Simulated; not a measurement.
# Li2MnBr4: parallel and opposed starts

A self-consistent run ends on one state, which hangs on the start. Several orders of Li2MnBr4 are therefore started and their energies compared.

Program: an electronic-structure code. Level of theory: PBE with U = 4 eV on Mn d; plane-wave spin-polarised DFT, collinear, default PAW files, self-consistent single point. Results are calculated unless marked as measured.

Most raw output is cut from this account.

In doubt: couplings from runs with rigid moments are approximate, which bears on exchange couplings and what follows from them.

### 1. Set-up

The structure is tetragonal, space group I4/mmm (No. 139). Conventional cell: a = 5.520 Å, b = 5.520 Å, c = 10.977 Å, α = 90.00°, β = 90.00°, γ = 90.00°. Nearest to Li lie 6 Br at 2.74 to 2.76 Å. Mn has 6 Br at 2.61 to 2.76 Å nearest. Nearest to Br lie 1 Mn at 2.61 Å and 4 Li at 2.76 Å. Nearest to Br lie 2 Li at 2.74 Å and 2 Mn at 2.76 Å. Farther neighbours and most contacts between anions are not listed.

### 2. Order 1, typed as ferro +

The first start has every moment pointing the same way.

Contents of input.yaml:

```yaml
crystal:
  lattice:
    - [-2.760139, 2.760139, 5.488623]
    - [2.760139, -2.760139, 5.488623]
    - [2.760139, 2.760139, -5.488623]
  atoms:
    - { symbol: Li, position: [0.75, 0.25, 0.5] }
    - { symbol: Li, position: [0.25, 0.75, 0.5] }
    - { symbol: Mn, position: [0.5, 0.5, 0.0], spin: 4.5 }
    - { symbol: Br, position: [0.262574, 0.262574, 0.0] }
    - { symbol: Br, position: [0.737426, 0.737426, 0.0] }
    - { symbol: Br, position: [0.0, 0.5, 0.5] }
    - { symbol: Br, position: [0.5, 0.0, 0.5] }
magnetization:
  spin_polarized: true
kpoints:
  mp_grid: { grid: [8, 8, 8] }
hamiltonian:
  xc: pbe
  hubbard:
    sites: [{ species: Mn, l: d, u_eff: 4.0 }]
    projectors: ortho-atomic
scf:
  occupations: { method: fermi_dirac, width: 0.1 }
checkpoint:
  write: ground.run
  compress: false
  write_wavefunctions: false
  write_every: 100000
```

Command:

```console
> dft run input.yaml --threads 4 --pin off --max-ram 8192MiB --backend cpu --events-out ev --progress --plain --runs-dir out
```

Wall time 18 s (4 threads of Arm Neoverse V1, shared host); peak memory 1 GiB.

Site moment by atom:

```csv
atom,site moment (μB)
Li1,0.00
Li2,0.00
Mn3,4.53
Br4,0.01
Br5,0.01
Br6,0.03
Br7,0.03
```

The run ends ferromagnetic, with moments up to 4.53 μB.

### 3. Order 2, typed as antiferro q=(0,0,1/2) +−

Wavevectors q are in fractions of the reciprocal vectors of the first cell as typed.

Opposed moments come next; the k mesh has the same density, so that energies compare.

The shells start from the occupation matrices of the lowest run so far, in the hope that the orders share one orbital state.

The cell is doubled to 14 atoms to hold this order.

Contents of input.yaml:

```yaml
crystal:
  lattice:
    - [-2.760139, 2.760139, 5.488623]
    - [2.760139, -2.760139, 5.488623]
    - [5.520278, 5.520278, -10.977246]
  atoms:
    - { symbol: Li, position: [0.75, 0.25, 0.25] }
    - { symbol: Li, position: [0.75, 0.25, 0.75] }
    - { symbol: Li, position: [0.25, 0.75, 0.25] }
    - { symbol: Li, position: [0.25, 0.75, 0.75] }
    - { symbol: Mn, position: [0.5, 0.5, 0.0], spin: 4.5 }
    - { symbol: Mn, position: [0.5, 0.5, 0.5], spin: -4.5 }
    - { symbol: Br, position: [0.262574, 0.262574, 0.0] }
    - { symbol: Br, position: [0.262574, 0.262574, 0.5] }
    - { symbol: Br, position: [0.737426, 0.737426, 0.0] }
    - { symbol: Br, position: [0.737426, 0.737426, 0.5] }
    - { symbol: Br, position: [0.0, 0.5, 0.25] }
    - { symbol: Br, position: [0.0, 0.5, 0.75] }
    - { symbol: Br, position: [0.5, 0.0, 0.25] }
    - { symbol: Br, position: [0.5, 0.0, 0.75] }
magnetization:
  spin_polarized: true
kpoints:
  mp_grid: { grid: [8, 8, 4] }
hamiltonian:
  xc: pbe
  hubbard:
    occupation_matrices:
      a2_more:
        matrix:
          - [0.9945, 0.0, 0.0, 0.0, 0.0]
          - [0.0, 0.998, 0.0, 0.0, 0.0]
          - [0.0, 0.0, 0.998, 0.0, 0.0]
          - [0.0, 0.0, 0.0, 0.9955, 0.0]
          - [0.0, 0.0, 0.0, 0.0, 0.998]
      a2_less:
        matrix:
          - [0.1146, 0.0, 0.0, 0.0, 0.0]
          - [0.0, 0.0231, 0.0, 0.0, 0.0]
          - [0.0, 0.0, 0.0231, 0.0, 0.0]
          - [0.0, 0.0, 0.0, 0.0759, 0.0]
          - [0.0, 0.0, 0.0, 0.0, 0.0228]
    sites:
      - { site: 4, l: d, u_eff: 4.0, starting_ns: [{ spin: up, occupation_matrix: a2_more }, { spin: down, occupation_matrix: a2_less }] }
      - { site: 5, l: d, u_eff: 4.0, starting_ns: [{ spin: up, occupation_matrix: a2_less }, { spin: down, occupation_matrix: a2_more }] }
    projectors: ortho-atomic
scf:
  occupations: { method: fermi_dirac, width: 0.1 }
  lower_state_search: "off"
checkpoint:
  write: ground.run
  compress: false
  write_wavefunctions: false
  write_every: 100000
```

Wall time 39 s (4 threads); peak memory 2.3 GiB; 2.6 min of CPU time.

Site moment by atom:

```csv
atom,site moment (μB)
Li1,0.00
Li2,0.00
Li3,0.00
Li4,0.00
Mn5,4.50
Mn6,-4.50
Br7,0.01
Br8,-0.01
Br9,0.01
Br10,-0.01
Br11,0.00
Br12,0.00
Br13,0.00
Br14,0.00
```

The run ends antiferromagnetic, with moments up to 4.50 μB, 2.81 meV an atom below the first run in free energy.

### 4. Start 3: antiferro q=(0,1/2,0) +−

The density is converged from the given moments; the state reached depends on that start.

To compare like with like, the orbital state of the lowest run so far is carried over.

This order needs a doubled cell of 14 atoms.

This run holds the same structure in another cell (b 6.735 → 13.470 Å, c 13.470 → 6.735 Å).

Contents of input.yaml:

```yaml
crystal:
  lattice:
    - [-2.760139, 2.760139, 5.488623]
    - [5.520278, -5.520278, 10.977246]
    - [2.760139, 2.760139, -5.488623]
  atoms:
    - { symbol: Li, position: [0.75, 0.125, 0.5] }
    - { symbol: Li, position: [0.75, 0.625, 0.5] }
    - { symbol: Li, position: [0.25, 0.375, 0.5] }
    - { symbol: Li, position: [0.25, 0.875, 0.5] }
    - { symbol: Mn, position: [0.5, 0.25, 0.0], spin: 4.5 }
    - { symbol: Mn, position: [0.5, 0.75, 0.0], spin: -4.5 }
    - { symbol: Br, position: [0.262574, 0.131287, 0.0] }
    - { symbol: Br, position: [0.262574, 0.631287, 0.0] }
    - { symbol: Br, position: [0.737426, 0.368713, 0.0] }
    - { symbol: Br, position: [0.737426, 0.868713, 0.0] }
    - { symbol: Br, position: [0.0, 0.25, 0.5] }
    - { symbol: Br, position: [0.0, 0.75, 0.5] }
    - { symbol: Br, position: [0.5, 0.0, 0.5] }
    - { symbol: Br, position: [0.5, 0.5, 0.5] }
magnetization:
  spin_polarized: true
kpoints:
  mp_grid: { grid: [8, 4, 8] }
hamiltonian:
  xc: pbe
  hubbard:
    occupation_matrices:
      a2_more:
        matrix:
          - [0.9938, 0.0, 0.0, 0.0, 0.0]
          - [0.0, 0.998, 0.0, 0.0, 0.0]
          - [0.0, 0.0, 0.998, 0.0, 0.0]
          - [0.0, 0.0, 0.0, 0.995, 0.0]
          - [0.0, 0.0, 0.0, 0.0, 0.998]
      a2_less:
        matrix:
          - [0.1195, 0.0, 0.0, 0.0, 0.0]
          - [0.0, 0.023, 0.0, 0.0, 0.0]
          - [0.0, 0.0, 0.023, 0.0, 0.0]
          - [0.0, 0.0, 0.0, 0.0873, 0.0]
          - [0.0, 0.0, 0.0, 0.0, 0.0232]
    sites:
      - { site: 4, l: d, u_eff: 4.0, starting_ns: [{ spin: up, occupation_matrix: a2_more }, { spin: down, occupation_matrix: a2_less }] }
      - { site: 5, l: d, u_eff: 4.0, starting_ns: [{ spin: up, occupation_matrix: a2_less }, { spin: down, occupation_matrix: a2_more }] }
    projectors: ortho-atomic
scf:
  occupations: { method: fermi_dirac, width: 0.1 }
  lower_state_search: "off"
checkpoint:
  write: ground.run
  compress: false
  write_wavefunctions: false
  write_every: 100000
```

Run time: 60 s. Hardware: 4 threads; peak memory 2.9 GiB.

Site moment by atom:

```csv
atom,site moment (μB)
Li1,0.00
Li2,0.00
Li3,0.00
Li4,0.00
Mn5,4.51
Mn6,-4.51
Br7,0.01
Br8,-0.01
Br9,0.01
Br10,-0.01
Br11,0.03
Br12,-0.03
Br13,0.00
Br14,0.00
```

The run ends antiferromagnetic, with moments up to 4.51 μB, 1.56 meV an atom below the first run in free energy.

### 5. Run 4 (ferro +)

An open shell under U can end in several orbital states, so this order is run again from the occupation matrices of the lowest run so far.

Contents of input.yaml:

```yaml
crystal:
  lattice:
    - [-2.760139, 2.760139, 5.488623]
    - [2.760139, -2.760139, 5.488623]
    - [2.760139, 2.760139, -5.488623]
  atoms:
    - { symbol: Li, position: [0.75, 0.25, 0.5] }
    - { symbol: Li, position: [0.25, 0.75, 0.5] }
    - { symbol: Mn, position: [0.5, 0.5, 0.0], spin: 4.5 }
    - { symbol: Br, position: [0.262574, 0.262574, 0.0] }
    - { symbol: Br, position: [0.737426, 0.737426, 0.0] }
    - { symbol: Br, position: [0.0, 0.5, 0.5] }
    - { symbol: Br, position: [0.5, 0.0, 0.5] }
magnetization:
  spin_polarized: true
kpoints:
  mp_grid: { grid: [8, 8, 8] }
hamiltonian:
  xc: pbe
  hubbard:
    occupation_matrices:
      a2_more:
        matrix:
          - [0.9938, 0.0, 0.0, 0.0, 0.0]
          - [0.0, 0.998, 0.0, 0.0, 0.0]
          - [0.0, 0.0, 0.998, 0.0, 0.0]
          - [0.0, 0.0, 0.0, 0.995, 0.0]
          - [0.0, 0.0, 0.0, 0.0, 0.998]
      a2_less:
        matrix:
          - [0.1195, 0.0, 0.0, 0.0, 0.0]
          - [0.0, 0.023, 0.0, 0.0, 0.0]
          - [0.0, 0.0, 0.023, 0.0, 0.0]
          - [0.0, 0.0, 0.0, 0.0873, 0.0]
          - [0.0, 0.0, 0.0, 0.0, 0.0232]
    sites:
      - { site: 2, l: d, u_eff: 4.0, starting_ns: [{ spin: up, occupation_matrix: a2_more }, { spin: down, occupation_matrix: a2_less }] }
    projectors: ortho-atomic
scf:
  occupations: { method: fermi_dirac, width: 0.1 }
  lower_state_search: "off"
checkpoint:
  write: ground.run
  compress: false
  write_wavefunctions: false
  write_every: 100000
```

It took 14 s on 4 threads; peak memory 1 GiB.

The run ends ferromagnetic, with moments up to 4.53 μB.

It ends on the same state as the earlier run of this order.

### 6. Ranking

Lowest of the starts tried; no proof of the ground state. Ranking, by row:

```csv
typed order,final state,order kept,energy over the lowest (meV an atom),energy (meV a magnetic atom),largest moment (μB),net moment (μB a cell),atoms
"antiferro q=(0,0,1/2) +-",antiferromagnetic,yes,0,0,4.498,0,14
"antiferro q=(0,1/2,0) +-",antiferromagnetic,yes,1.254,8.777,4.512,0,14
ferro +,ferromagnetic,yes,2.811,19.68,4.528,5,7
```

### 7. Against a Heisenberg model

Couplings from a run on the lowest state (rigid moments), for some of the shells:

```csv
pair,distance (Å),mean J (meV),range within the shell (meV)
Mn–Mn,5.52,-2.49,0
Mn–Mn,6.74,-0.0160,0
Mn–Mn,7.81,-0.113,0
Mn–Mn,10.31,-3.5e-4,0
```

With E = −Σ J e·e over ordered pairs, summed pair by pair out to 10.98 Å, the orders cost (meV a magnetic atom):

```csv
typed order,self-consistent,from the couplings
"antiferro q=(0,0,1/2) +-",0.0,0.0
"antiferro q=(0,1/2,0) +-",8.8,9.1
ferro +,19.7,20.1
```

### 8. What came out

| Property | Result |
| --- | --- |
| lowest state found | antiferromagnetic (typed antiferro q=(0,0,1/2) +−) |
| largest site moment in that state | 4.50 μB |
| net moment a cell in that state | 0 μB |
| next state | antiferromagnetic, 8.78 meV a magnetic atom higher |

In words: Of the runs that finished, the antiferromagnetic state from the start «antiferro q=(0,0,1/2) +−» lies lowest, with moments up to 4.50 μB, 8.8 meV a magnetic atom below the next, another antiferromagnetic state. The moments on Mn change by no more than 1 % between the orders, so they keep their size. The couplings rank the orders as the self-consistent runs do; the largest miss is 0.380 meV, on an order at 19.7 meV.

To bear in mind: Only the starts of this study were tried, which is no proof of the ground state: further patterns and wavevectors are not in the ranking. The cell is a computed entry of a database, at its computed volume; whether it is the phase that this substance takes at low temperature was not checked, so the results belong to this structure alone. The program's own search for lower states was off in the run that this rests on.

[Logs and program files are shortened in this print: banners, set-up blocks, solver, clock and traceback lines can be left out without a mark of their own.]

[Logs are printed without paths, hosts, clocks, repeated set-up lines and the standing remarks that a program may print on its own settings, such as how far it seeks lower states.]

[Hosts, paths, dates, database ids (printed as entryN), source tags and the programs' standing remarks are cut or masked in the printed files.]

[Where a cell is said to come from a database of computed structures, the database is the Materials Project.]
